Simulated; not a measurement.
Entries from a set of simulations; values are calculated unless marked as measured.

## A ladder of settings on liquid Na2CO3 at 1100 K (174 atoms)

The cell holds 174 atoms: 29 C, 87 O and 58 Na. Its edges and angles: a = 13.697 Å, b = 13.697 Å, c = 13.697 Å, α = 90.0°, β = 90.0°, γ = 90.0°. 58 Na+, 29 CO3 2- placed at random, at 1.99 g/cm^3; overlaps pushed apart, then 10 ps at 1500 K with harmonic planar carbonate ions with charges +1 on C and -1 on O; Joung-Cheatham ions (J. Phys. Chem. B 112, 9020 (2008)); charges of ions scaled by 0.8. Snapshot after 20 ps at 1100 K and fixed volume. The density is a measured one.

```
method                                           : Kohn-Sham DFT, PBE, PAW (set soft_2), plane waves (and 3 further levels or steps)
program                                          : unnamed code
settings of one run                              : cutoff 420 eV, 1×1×1 k-mesh, Gaussian occupations, smearing width 0.05 eV, threads 16, repeats 1×1×1, PAW set soft 2
cost                                             : 5 runs, 11 min in all on 16 threads of Arm Neoverse V2, shared host (the runs of this entry)
notes                                            : One k-point samples the zone, so gaps and level spacings can miss the band edges. The program’s warnings: xc potential rough in thin density. At 174 atoms the fastest of the runs at a preset level, support functions medium, takes roughly 4.0 times the time of plane waves (whose run also made extra analyses, so the like-for-like ratio is larger), in 15 SCF cycles against 11. The highest filled and lowest empty levels differ by 0.923 eV (at Γ alone); a semilocal functional tends to put such gaps too low. In a disordered cell it changes from sample to sample and from frame to frame. [rest of the remark cut]
free energy per atom                             : -821.2373 eV/atom
pressure                                         : 6.177 GPa
r.m.s. force component                           : 2.368 eV/Å
spacing of highest filled and lowest empty level : 0.9234 eV
wall time of the 5 DFT runs                      : 11 min
```

No finished run tests a higher cutoff or a denser k-mesh on its own, so convergence there is open. Of the numerical variants, support functions high (0.24 %) and support functions medium (0.25 %) stay within 1 % of the reference; cutoff 350 eV (1.2 %) lies over 1 %. The change to functional LDA moves the forces by 321 meV/Å r.m.s. (14 %).

[Logs are printed without paths, hosts, clocks, repeated set-up lines and the standing remarks that a program may print on its own settings, such as how far it seeks lower states.]

[Hosts, paths, dates, database ids (printed as entryN), source tags and the programs' standing remarks are cut or masked in the printed files.]
